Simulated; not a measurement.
**Magnetic state of CaIrO3 from several starts**

Aim: find out whether CaIrO3 carries moments, and which collinear order costs least.

Program: an electronic-structure code. Level of theory: PBE with U = 2 eV on Ir d; plane-wave spin-polarised DFT, collinear, default PAW files, self-consistent single point. Results are calculated unless marked as measured.

## Step 1: The starting structure

Symmetry: Cmcm, No. 63, orthorhombic system. Conventional cell: a = 3.147 Å, b = 9.869 Å, c = 7.302 Å, α = 90.00°, β = 90.00°, γ = 90.00°. Nearest to Ca lie 8 O at 2.33 to 2.51 Å. Nearest to Ir lie 6 O at 1.97 to 2.05 Å. Nearest to O lie 2 Ir at 1.97 Å and 2 Ca at 2.33 Å. Nearest to O lie 2 Ir at 2.05 Å and 3 Ca at 2.46 to 2.51 Å. Farther neighbours and most contacts between anions are not listed.

## Step 2: Order 1, typed as ferro ++

The density is converged from the given moments; the state reached depends on that start.

All moments start parallel, the simplest order.

input.yaml

```yaml
crystal:
  lattice:
    - [1.5733, -4.9345, 0.0]
    - [1.5733, 4.9345, 0.0]
    - [0.0, 0.0, 7.3019]
  atoms:
    - { symbol: Ca, position: [0.2498, 0.7502, 0.25] }
    - { symbol: Ca, position: [0.7502, 0.2498, 0.75] }
    - { symbol: Ir, position: [0.0, 0.0, 0.0], spin: 1.0 }
    - { symbol: Ir, position: [0.0, 0.0, 0.5], spin: 1.0 }
    - { symbol: O, position: [0.9244, 0.0756, 0.25] }
    - { symbol: O, position: [0.0756, 0.9244, 0.75] }
    - { symbol: O, position: [0.6276, 0.3724, 0.4495] }
    - { symbol: O, position: [0.3724, 0.6276, 0.9495] }
    - { symbol: O, position: [0.3724, 0.6276, 0.5505] }
    - { symbol: O, position: [0.6276, 0.3724, 0.0505] }
magnetization:
  spin_polarized: true
kpoints:
  mp_grid: { grid: [8, 8, 4] }
hamiltonian:
  xc: pbe
  hubbard: { sites: [{ species: Ir, l: d, u_eff: 2.0 }] }
scf:
  occupations: { method: fermi_dirac, width: 0.02 }
checkpoint:
  write: ground.run
  compress: false
  write_wavefunctions: false
  write_every: 100000
```

Run with:

```sh
dft run input.yaml --threads 8 --pin off --max-ram 15360MiB --backend cpu --events-out ev --progress --plain --runs-dir out
```

Numbers of over 12 decimals in the logs are rounded to 6 here.

Output:

```text
Ca: projections on atomic orbitals take those of the free atom [Ne] 3s2 3p6 4s2, of charge +0.00 (hamiltonian.pseudopotentials.projection_atoms); the dataset's partial waves leave at most 2.9e-7 of an orbital's norm unspanned inside its sphere
Ir: projections on atomic orbitals take those of the free atom [Kr 4d10 4f14] 5s2 5p6 5d7 6s2, of charge +0.00 (hamiltonian.pseudopotentials.projection_atoms); the dataset's partial waves leave at most 8.4e-5 of an orbital's norm unspanned inside its sphere
O: projections on atomic orbitals take those of the free atom [He] 2s2 2p4, of charge +0.00 (hamiltonian.pseudopotentials.projection_atoms); the dataset's partial waves leave at most 1.9e-8 of an orbital's norm unspanned inside its sphere
Engine: dft, x86_64-unknown-linux-gnu
Pseudopotentials: kind: paw
Pseudopotential: Ca, paw, valence charge 10, recommended cutoff 420 eV (normal), Ca.paw
Pseudopotential: Ir, paw, valence charge 17, recommended cutoff 420 eV (normal), Ir.paw
Pseudopotential: O, paw, valence charge 6, recommended cutoff 420 eV (normal), O.paw
Functional definition: PBE
  parameter kappa = 0.804
  parameter beta = 0.066725
  exchange = pbe_x(kappa = kappa, mu = beta*pi^2/3)
  correlation = pbe_c(beta = beta)
Crystal: 10 atoms, lattice volume = 113.376 Å³
Basis set: ecut = 420 eV, 2201 PW (Γ)
Bands: 56, of which v1, the nominal top of the filled ones, is band 45 counted from 1 (44 counted from 0)
Symmetry: 8 space group operations
Space group: Cmcm (ITA 63), of the structure as read, at distance tolerance 4.8e-5 Å
Magnetic group: BNS 63.457 (UNI 555), of the structure as read, at distance tolerance 4.8e-5 Å
k-points: 63 of 256
Non-local potential: Ca, projectors of the file, l = 0: 3, l = 1: 2, l = 2: 2
Non-local potential: Ir, projectors of the file, l = 0: 3, l = 1: 2, l = 2: 2, l = 3: 1
Non-local potential: O, projectors of the file, l = 0: 2, l = 1: 2, l = 2: 1
PAW form: soft (Blöchl's): semilocal exchange-correlation on the pseudo side does not see the compensation charge
PAW one-centre angular grid: Ca, 110 points (default); XC on 64 Gauss nodes
PAW one-centre angular grid: Ir, 590 points (default); XC on 64 Gauss nodes
PAW one-centre angular grid: O, 110 points (default); XC on 64 Gauss nodes
Initial density: superposition of atomic densities (chi_scale 0.1, normalization cell, long waves kept (reshape's long-wave potential 0.04 eV rms))
Starting moments: Σ|m| = 2 μB on 2 of 10 sites
Initial wavefunctions: pseudopotential atomic-orbital guess
Functional: x = pbe(κ = 0.804, μ = 0.219515), c = pbe(β = 0.066725)
SCF iter   1: F=—  HF=-30911.228126 eV  |F-HF|=—  |Δ(HF+E_count)|=         —  Δρ=5.65e-2 (↑5.65e-2 ↓5.18e-2)  dr2=1.75e1  dr2_m=3.64e-1  M=1.296 μB ∫|m|=1.443 μB  β_m=0.30  ethr=3.10e-3  ⟨swp⟩=9.6  Hψ=33419  notcnv=0
preconditioner: auto → Kerker (q_TF=auto, 2.625 Å⁻¹)  [metal: Δε(μ)=0.001 eV  Ē_g=12.682 eV  σ=0.020 eV  W_gap=0.01  n_scr=30 (ndim 8)  ℏωp=29.2 eV  f_vac=0.000  D(μ)=6.18/eV (n_scr^D=62)]
spin=Collinear: Kerker preconditioning applied to the charge; magnetization (m = ρ↑ − ρ↓) channel mixes plain (no charge-response kernel on spin).
SCF iter   2: F=—  HF=-30909.676261 eV  |F-HF|=—  |Δ(HF+E_count)|=    1.55e0  Δρ=3.97e-2 (↑3.97e-2 ↓3.60e-2)  dr2=8.74e0  dr2_m=2.08e-1  M=1.364 μB ∫|m|=1.468 μB  β_m=0.30  ethr=3.10e-3  ⟨swp⟩=3.5  Hψ=13421  notcnv=0  defer=575
SCF iter   3: F=—  HF=-30907.920743 eV  |F-HF|=—  |Δ(HF+E_count)|=    1.76e0  Δρ=1.70e-2 (↑1.70e-2 ↓1.48e-2)  dr2=1.22e0  dr2_m=1.22e-1  M=1.576 μB ∫|m|=1.642 μB  β_m=0.30  ethr=3.10e-3  ⟨swp⟩=3.6  Hψ=19939  notcnv=0  defer=652
SCF iter   4: F=—  HF=-30907.786411 eV  |F-HF|=—  |Δ(HF+E_count)|=   1.34e-1  Δρ=1.26e-2 (↑1.21e-2 ↓1.26e-2)  dr2=3.09e-1  dr2_m=7.82e-2  M=1.645 μB ∫|m|=1.697 μB  β_m=0.30  ethr=1.36e-3  ⟨swp⟩=3.3  Hψ=11399  notcnv=0  defer=678
SCF iter   5: F=—  HF=-30907.794444 eV  |F-HF|=—  |Δ(HF+E_count)|=   8.03e-3  Δρ=7.86e-3 (↑7.05e-3 ↓7.86e-3)  dr2=3.98e-2  dr2_m=4.72e-2  M=1.661 μB ∫|m|=1.707 μB  β_m=0.30  ethr=3.43e-4  ⟨swp⟩=2.5  Hψ=11821  notcnv=0  defer=693
SCF iter   6: F=—  HF=-30907.843168 eV  |F-HF|=—  |Δ(HF+E_count)|=   4.87e-2  Δρ=5.71e-3 (↑5.71e-3 ↓5.64e-3)  dr2=1.76e-2  dr2_m=2.89e-2  M=1.701 μB ∫|m|=1.742 μB  β_m=1.00  ethr=4.43e-5  ⟨swp⟩=2.4  Hψ=8795  notcnv=0  defer=700
SCF iter   7: F=—  HF=-30907.877337 eV  |F-HF|=—  |Δ(HF+E_count)|=   3.42e-2  Δρ=2.20e-3 (↑2.20e-3 ↓1.86e-3)  dr2=3.74e-3  dr2_m=3.26e-3  M=1.799 μB ∫|m|=1.838 μB  β_m=1.00  ethr=1.95e-5  ⟨swp⟩=2.7  Hψ=12618  notcnv=0  defer=706
SCF iter   8: F=—  HF=-30907.891850 eV  |F-HF|=—  |Δ(HF+E_count)|=   1.45e-2  Δρ=1.37e-3 (↑1.37e-3 ↓1.24e-3)  dr2=1.31e-3  dr2_m=1.35e-3  M=1.855 μB ∫|m|=1.894 μB  β_m=1.00  ethr=4.15e-6  ⟨swp⟩=2.0  Hψ=12031  notcnv=0  defer=706
SCF iter   9: F=—  HF=-30907.900686 eV  |F-HF|=—  |Δ(HF+E_count)|=   8.84e-3  Δρ=9.54e-4 (↑9.30e-4 ↓9.54e-4)  dr2=6.99e-4  dr2_m=7.57e-4  M=1.899 μB ∫|m|=1.938 μB  β_m=1.00  ethr=1.46e-6  ⟨swp⟩=2.0  Hψ=11192  notcnv=0  defer=706
SCF iter  10: F=—  HF=-30907.906188 eV  |F-HF|=—  |Δ(HF+E_count)|=   5.50e-3  Δρ=7.69e-4 (↑7.69e-4 ↓6.65e-4)  dr2=2.48e-4  dr2_m=4.69e-4  M=1.938 μB ∫|m|=1.977 μB  β_m=1.00  ethr=7.77e-7  ⟨swp⟩=2.1  Hψ=10919  notcnv=0  defer=706
[...]
SCF iter  12: F=—  HF=-30907.912432 eV  |F-HF|=—  |Δ(HF+E_count)|=   2.56e-3  Δρ=5.79e-4 (↑3.19e-4 ↓5.79e-4)  dr2=2.63e-4  dr2_m=1.76e-4  M=1.986 μB ∫|m|=2.027 μB  β_m=1.00  ethr=2.75e-7  ⟨swp⟩=2.0  Hψ=11608  notcnv=0  defer=706
SCF iter  13: F=—  HF=-30907.914091 eV  |F-HF|=—  |Δ(HF+E_count)|=   1.66e-3  Δρ=3.10e-4 (↑3.10e-4 ↓2.27e-4)  dr2=1.48e-4  dr2_m=3.15e-5  M=1.994 μB ∫|m|=2.036 μB  β_m=0.30  ethr=2.75e-7  ⟨swp⟩=2.0  Hψ=10973  notcnv=0  defer=706
Mixer restart at iter 13: flushing history
spin-set hold released at iteration 13 (site moments contracting): the magnetisation degrees of freedom join the quasi-Newton model from the next iteration; the mixer history was flushed
SCF iter  14: F=—  HF=-30907.915129 eV  |F-HF|=—  |Δ(HF+E_count)|=   1.04e-3  Δρ=2.53e-4 (↑2.43e-4 ↓2.53e-4)  dr2=1.20e-5  dr2_m=5.77e-5  M=1.996 μB ∫|m|=2.038 μB  β_m=0.65  ethr=1.65e-7  ⟨swp⟩=2.1  Hψ=9186  notcnv=0  defer=705
SCF iter  15: F=—  HF=-30907.916611 eV  |F-HF|=—  |Δ(HF+E_count)|=   1.48e-3  Δρ=3.53e-4 (↑1.71e-4 ↓3.53e-4)  dr2=7.58e-5  dr2_m=4.08e-5  M=1.999 μB ∫|m|=2.041 μB  β_m=0.79  ethr=1.33e-8  ⟨swp⟩=3.0  Hψ=14101  notcnv=0  defer=705
SCF iter  16: F=—  HF=-30907.916749 eV  |F-HF|=—  |Δ(HF+E_count)|=   1.38e-4  Δρ=2.57e-4 (↑5.11e-5 ↓2.57e-4)  dr2=7.74e-5  dr2_m=1.41e-5  M=1.999 μB ∫|m|=2.042 μB  β_m=0.89  ethr=1.33e-8  ⟨swp⟩=2.3  Hψ=12240  notcnv=0  defer=704
SCF iter  17: F=—  HF=-30907.916756 eV  |F-HF|=—  |Δ(HF+E_count)|=   6.79e-6  Δρ=4.12e-5 (↑2.03e-5 ↓4.12e-5)  dr2=4.34e-6  dr2_m=3.62e-7  M=1.999 μB ∫|m|=2.042 μB  β_m=0.95  ethr=1.33e-8  ⟨swp⟩=2.1  Hψ=12116  notcnv=0  defer=701
SCF iter  18: F=—  HF=-30907.916756 eV  |F-HF|=—  |Δ(HF+E_count)|=   2.12e-7  Δρ=1.99e-5 (↑1.99e-5 ↓1.58e-5)  dr2=1.89e-6  dr2_m=1.18e-8  M=1.999 μB ∫|m|=2.042 μB  β_m=0.89  ethr=4.83e-9  ⟨swp⟩=2.0  Hψ=9989  notcnv=0  defer=701
SCF iter  19: F=—  HF=-30907.916756 eV  |F-HF|=—  |Δ(HF+E_count)|=   3.03e-7  Δρ=1.11e-5 (↑6.55e-6 ↓1.11e-5)  dr2=4.15e-7  dr2_m=1.55e-8  M=1.999 μB ∫|m|=2.042 μB  β_m=0.90  ethr=2.10e-9  ⟨swp⟩=2.0  Hψ=9937  notcnv=0  defer=701
SCF iter  20: F=-30907.916756 eV  HF=-30907.916756 eV  |F-HF|=9.17e-9  |Δ(HF+E_count)|=   3.48e-8  Δρ=2.25e-6 (↑1.78e-6 ↓2.25e-6)  dr2=3.59e-8  dr2_m=8.50e-10  M=1.999 μB ∫|m|=2.042 μB  ethr=1.11e-10  ⟨swp⟩=1.0  Hψ=17098  notcnv=0
SCF 1 converged in 20 iterations: F = -30907.916756 eV  dr2 = 3.59e-8
  greatest PAW one-centre occupation: 1.000 electrons in one spin orbital (limit 2), on the Ir atom at site 3 (counted from 0), in its partial waves of l = 0
SCF converged after 20 iterations
Magnetization: 1.9995 μB (45.9997 up, 44.0003 down)
Absolute magnetization: 2.0440 μB (∫|ρ↑−ρ↓|, with the PAW one-centre terms)
Spin contamination: 0.0025 ħ² per cell (⟨S²⟩ above its minimum at these occupations)
Per-site moments (μB) at R_I (Å): [(0.00559261, 0.962500), (0.00559261, 0.962500), (0.423436, 0.813475), (0.423436, 0.813475), (0.168264, 0.813475), (0.168264, 0.813475), (0.089893, 0.845076), (0.089893, 0.845076), (0.089893, 0.845076), (0.089893, 0.845076)]
Free energy (F): -30907.916756 eV
Harris-Foulkes:  -30907.916756 eV  (|F-HF|=9.17e-9)
Internal energy: -30907.912969 eV  (E = F + TS)
E sigma→0 (E₀):  -30907.914862 eV
Entropy (-TS):   -0.003786 eV (-0.379 meV/atom)
Fermi energy:    12.585764 eV
--- Per-component energies (eV) ---
  E_band       = -632.938183
  E_kinetic    = 2856.242916
  E_local      = -6381.210252  (includes V_loc(G=0)·N_el)
  E_nonlocal   = 562.483993
  E_hartree    = 2325.933804
  E_xc         = -1253.424774
  E_vxc        = -1508.018782  (∫ρ·V_xc dr)
  E_hubbard    = 2.834746  (on-site DFT+U / exact-exchange correction)
  E_vhub       = -8.587737  (the Hubbard potential's part of the band-sum identity)
  E_paw        = -21111.383610  (= ΣΔE_a)
  E_vpaw       = -805.733234  (= ΣTr[D̂ρ^β])
  E_aug_tail   = 0.014916  (compensation charges beyond the density's cutoff)
  E_ewald      = -7909.404709
  E_smearing   = -0.003786  (= −TS)
  E_closure    = -0.000000  (closes the sum)
  Σ components = -30907.916756   (vs F -30907.916756, Δ=0.00e0)
Occupation matrices written to <dir>
```

Elapsed: 8.2 s, on 8 threads of Intel Xeon 6975P-C (Granite Rapids), shared host; peak memory 1.2 GiB.

Site moment by atom:

```tsv
atom	site moment (μB)
Ca1	0.006
Ca2	0.006
Ir3	0.423
Ir4	0.423
O5	0.168
O6	0.168
O7	0.090
O8	0.090
O9	0.090
O10	0.090
```

The run ends ferromagnetic, with moments up to 0.423 μB.

## Step 3: Order 2, typed as antiferro +−

Opposed moments come next; the k mesh has the same density, so that energies compare.

The shells start from the occupation matrices of the lowest run so far, in the hope that the orders share one orbital state.

Edit input.yaml of step 2 so:

```diff
@@ -9,3 +9,3 @@
     - { symbol: Ir, position: [0.0, 0.0, 0.0], spin: 1.0 }
-    - { symbol: Ir, position: [0.0, 0.0, 0.5], spin: 1.0 }
+    - { symbol: Ir, position: [0.0, 0.0, 0.5], spin: -1.0 }
     - { symbol: O, position: [0.9244, 0.0756, 0.25] }
@@ -22,5 +22,38 @@
   xc: pbe
-  hubbard: { sites: [{ species: Ir, l: d, u_eff: 2.0 }] }
+  hubbard:
+    occupation_matrices:
+      a2_more:
+        matrix:
+          - [0.6091, 0.0, 0.2266, 0.0722, 0.0]
+          - [0.0, 0.9473, 0.0, 0.0, -0.1552]
+          - [0.2266, 0.0, 0.8428, -0.04, 0.0]
+          - [0.0722, 0.0, -0.04, 0.9682, 0.0]
+          - [0.0, -0.1552, 0.0, 0.0, 0.4823]
+      a2_less:
+        matrix:
+          - [0.5724, 0.0, 0.1806, 0.0489, 0.0]
+          - [0.0, 0.5618, 0.0, 0.0, -0.0371]
+          - [0.1806, 0.0, 0.7668, -0.074, 0.0]
+          - [0.0489, 0.0, -0.074, 0.9476, 0.0]
+          - [0.0, -0.0371, 0.0, 0.0, 0.4303]
+      a3_more:
+        matrix:
+          - [0.6091, 0.0, -0.2266, 0.0722, 0.0]
+          - [0.0, 0.9473, 0.0, 0.0, 0.1552]
+          - [-0.2266, 0.0, 0.8428, 0.04, 0.0]
+          - [0.0722, 0.0, 0.04, 0.9682, 0.0]
+          - [0.0, 0.1552, 0.0, 0.0, 0.4823]
+      a3_less:
+        matrix:
+          - [0.5724, 0.0, -0.1806, 0.0489, 0.0]
+          - [0.0, 0.5618, 0.0, 0.0, 0.0371]
+          - [-0.1806, 0.0, 0.7668, 0.074, 0.0]
+          - [0.0489, 0.0, 0.074, 0.9476, 0.0]
+          - [0.0, 0.0371, 0.0, 0.0, 0.4303]
+    sites:
+      - { site: 2, l: d, u_eff: 2.0, starting_ns: [{ spin: up, occupation_matrix: a2_more }, { spin: down, occupation_matrix: a2_less }] }
+      - { site: 3, l: d, u_eff: 2.0, starting_ns: [{ spin: up, occupation_matrix: a3_less }, { spin: down, occupation_matrix: a3_more }] }
 scf:
   occupations: { method: fermi_dirac, width: 0.02 }
+  lower_state_search: "off"
 checkpoint:
```

Output:

```text
[...]
Crystal: 10 atoms, lattice volume = 113.376 Å³
Basis set: ecut = 420 eV, 2201 PW (Γ)
Bands: 56, of which v1, the nominal top of the filled ones, is band 45 counted from 1 (44 counted from 0)
Symmetry: 4 space group operations
[...]
k-points: 78 of 256
[...]
Starting moments: Σ|m| = 2 μB on 2 of 10 sites
Starting magnetic order: altermagnet, d-wave, planar spin-momentum locking; spin-degenerate planes through Γ normal to [0 0 1], [1 -1 0] of the run's lattice
[...]
SCF iter   1: F=—  HF=-30912.570953 eV  |F-HF|=—  |Δ(HF+E_count)|=         —  Δρ=5.68e-2 (↑5.68e-2 ↓5.68e-2)  dr2=1.83e1  dr2_m=4.70e-1  M=-0.000 μB ∫|m|=1.445 μB  β_m=0.30  ethr=3.10e-3  ⟨swp⟩=8.7  Hψ=40427  notcnv=0  defer=71
[...]
SCF iter  16: F=-30907.928706 eV  HF=-30907.928706 eV  |F-HF|=3.64e-10  |Δ(HF+E_count)|=   2.48e-9  Δρ=4.65e-7 (↑3.20e-7 ↓4.65e-7)  dr2=6.58e-10  dr2_m=6.43e-11  M=-0.000 μB ∫|m|=1.460 μB  ethr=5.38e-12  ⟨swp⟩=1.0  Hψ=22690  notcnv=0
SCF 1 converged in 16 iterations: F = -30907.928706 eV  dr2 = 6.58e-10
[...]
SCF converged after 16 iterations
Magnetization: -0.0000 μB (45.0000 up, 45.0000 down)
Absolute magnetization: 1.4645 μB (∫|ρ↑−ρ↓|, with the PAW one-centre terms)
[...]
Per-site moments (μB) at R_I (Å): [(-3.8776659207646935e-8, 0.962500), (-3.877665917713231e-8, 0.962500), (0.367617, 0.813475), (-0.367619, 0.813475), (1.0436687769160828e-7, 0.813475), (1.0436687767266116e-7, 0.813475), (-0.066452, 0.845076), (0.066452, 0.845076), (-0.066452, 0.845076), (0.066452, 0.845076)]
Free energy (F): -30907.928706 eV
[...]
Internal energy: -30907.926485 eV  (E = F + TS)
E sigma→0 (E₀):  -30907.927596 eV
Entropy (-TS):   -0.002221 eV (-0.222 meV/atom)
Fermi energy:    12.597281 eV
[...]
--- Specified on-site occupations, and those of the state reported ---
  electrons in the specified blocks: 14.2572 specified, 14.2430 found
  site 2 (l=d) ↓: largest change of an orbital's occupation 0.0766; electrons 3.2789 specified, 3.3075 found; spectral distance 0.0918
  site 3 (l=d) ↑: largest change of an orbital's occupation 0.0766; electrons 3.2789 specified, 3.3075 found; spectral distance 0.0918
[...]
Occupation matrices written to <dir>
```

It took 8.7 s on 8 threads; peak memory 1.2 GiB.

Site moment by atom:

```tsv
atom	site moment (μB)
Ca1	0.000
Ca2	0.000
Ir3	0.368
Ir4	-0.368
O5	0.000
O6	0.000
O7	-0.066
O8	0.066
O9	-0.066
O10	0.066
```

The run ends antiferromagnetic, with moments up to 0.368 μB, 1.20 meV an atom below the first run in free energy.

## Step 4: Start 3: antiferro q=(1/2,1/2,0) +−−+

Wavevectors q are in fractions of the reciprocal vectors of the first cell as typed.

The shells start from the occupation matrices of the lowest run so far, in the hope that the orders share one orbital state.

This order needs a doubled cell of 20 atoms.

input.yaml

```yaml
crystal:
  lattice:
    - [3.1466, -9.869, 0.0]
    - [3.1466, 0.0, 0.0]
    - [0.0, 0.0, 7.3019]
  atoms:
    - { symbol: Ca, position: [0.7498, 0.7502, 0.25] }
    - { symbol: Ca, position: [0.2498, 0.7502, 0.25] }
    - { symbol: Ca, position: [0.2502, 0.2498, 0.75] }
    - { symbol: Ca, position: [0.7502, 0.2498, 0.75] }
    - { symbol: Ir, position: [0.0, 0.0, 0.0], spin: 1.0 }
    - { symbol: Ir, position: [0.5, 0.0, 0.0], spin: -1.0 }
    - { symbol: Ir, position: [0.0, 0.0, 0.5], spin: -1.0 }
    - { symbol: Ir, position: [0.5, 0.0, 0.5], spin: 1.0 }
    - { symbol: O, position: [0.4244, 0.0756, 0.25] }
    - { symbol: O, position: [0.9244, 0.0756, 0.25] }
    - { symbol: O, position: [0.5756, 0.9244, 0.75] }
    - { symbol: O, position: [0.0756, 0.9244, 0.75] }
    - { symbol: O, position: [0.1276, 0.3724, 0.4495] }
    - { symbol: O, position: [0.6276, 0.3724, 0.4495] }
    - { symbol: O, position: [0.8724, 0.6276, 0.9495] }
    - { symbol: O, position: [0.3724, 0.6276, 0.9495] }
    - { symbol: O, position: [0.8724, 0.6276, 0.5505] }
    - { symbol: O, position: [0.3724, 0.6276, 0.5505] }
    - { symbol: O, position: [0.1276, 0.3724, 0.0505] }
    - { symbol: O, position: [0.6276, 0.3724, 0.0505] }
magnetization:
  spin_polarized: true
kpoints:
  mp_grid: { grid: [4, 8, 4] }
hamiltonian:
  xc: pbe
  hubbard:
    occupation_matrices:
      a2_more:
        matrix:
          - [0.6148, 0.0, 0.2261, 0.0685, 0.0]
          - [0.0, 0.9087, 0.0, 0.0, -0.1419]
          - [0.2261, 0.0, 0.8406, -0.0392, 0.0]
          - [0.0685, 0.0, -0.0392, 0.9682, 0.0]
          - [0.0, -0.1419, 0.0, 0.0, 0.4818]
      a2_less:
        matrix:
          - [0.5892, 0.0, 0.2123, 0.0583, 0.0]
          - [0.0, 0.5153, 0.0, 0.0, -0.0204]
          - [0.2123, 0.0, 0.8103, -0.0479, 0.0]
          - [0.0583, 0.0, -0.0479, 0.9633, 0.0]
          - [0.0, -0.0204, 0.0, 0.0, 0.4294]
      a3_more:
        matrix:
          - [0.6148, 0.0, -0.2261, 0.0685, 0.0]
          - [0.0, 0.9087, 0.0, 0.0, 0.1419]
          - [-0.2261, 0.0, 0.8406, 0.0392, 0.0]
          - [0.0685, 0.0, 0.0392, 0.9682, 0.0]
          - [0.0, 0.1419, 0.0, 0.0, 0.4818]
      a3_less:
        matrix:
          - [0.5892, 0.0, -0.2123, 0.0583, 0.0]
          - [0.0, 0.5153, 0.0, 0.0, 0.0204]
          - [-0.2123, 0.0, 0.8103, 0.0479, 0.0]
          - [0.0583, 0.0, 0.0479, 0.9633, 0.0]
          - [0.0, 0.0204, 0.0, 0.0, 0.4294]
    sites:
      - { site: 4, l: d, u_eff: 2.0, starting_ns: [{ spin: up, occupation_matrix: a2_more }, { spin: down, occupation_matrix: a2_less }] }
      - { site: 5, l: d, u_eff: 2.0, starting_ns: [{ spin: up, occupation_matrix: a2_less }, { spin: down, occupation_matrix: a2_more }] }
      - { site: 6, l: d, u_eff: 2.0, starting_ns: [{ spin: up, occupation_matrix: a3_less }, { spin: down, occupation_matrix: a3_more }] }
      - { site: 7, l: d, u_eff: 2.0, starting_ns: [{ spin: up, occupation_matrix: a3_more }, { spin: down, occupation_matrix: a3_less }] }
scf:
  occupations: { method: fermi_dirac, width: 0.02 }
  lower_state_search: "off"
checkpoint:
  write: ground.run
  compress: false
  write_wavefunctions: false
  write_every: 100000
```

Output:

```text
[...]
Crystal: 20 atoms, lattice volume = 226.752 Å³
Basis set: ecut = 420 eV, 4427 PW (Γ)
Bands: 112, of which v1, the nominal top of the filled ones, is band 90 counted from 1 (89 counted from 0)
Symmetry: 8 space group operations
[...]
k-points: 39 of 128
[...]
Starting moments: Σ|m| = 4 μB on 4 of 20 sites
[...]
Free energy (F): -61815.855441 eV
[...]
Internal energy: -61815.851296 eV  (E = F + TS)
E sigma→0 (E₀):  -61815.853368 eV
Entropy (-TS):   -0.004145 eV (-0.207 meV/atom)
Fermi energy:    12.595416 eV
[...]
--- Specified on-site occupations, and those of the state reported ---
  electrons in the specified blocks: 28.4864 specified, 28.4856 found
[...]
Occupation matrices written to <dir>
[key lines of the parts left out:]
SCF converged after 14 iterations
Magnetization: 0.0000 μB (90.0000 up, 90.0000 down)
```

It took 9.7 s on 8 threads; peak memory 2.3 GiB; 69 s of CPU time.

Site moment by atom:

```tsv
atom	site moment (μB)
Ca1	0.000
Ca2	0.000
Ca3	0.000
Ca4	0.000
Ir5	0.367
Ir6	-0.367
Ir7	-0.367
Ir8	0.367
O9	0.000
O10	0.000
O11	0.000
O12	0.000
O13	-0.066
O14	0.066
O15	0.066
O16	-0.066
O17	-0.066
O18	0.066
O19	0.066
O20	-0.066
```

The run ends antiferromagnetic, with moments up to 0.367 μB, 1.10 meV an atom below the first run in free energy.

(Part 1 of 3 ends here.)

[Logs and program files are shortened in this print: banners, set-up blocks, solver, clock and traceback lines can be left out without a mark of their own.]

[Logs are printed without paths, hosts, clocks, repeated set-up lines and the standing remarks that a program may print on its own settings, such as how far it seeks lower states.]

[Hosts, paths, dates, database ids (printed as entryN), source tags and the programs' standing remarks are cut or masked in the printed files.]

[Where a cell is said to come from a database of computed structures, the database is the Materials Project.]
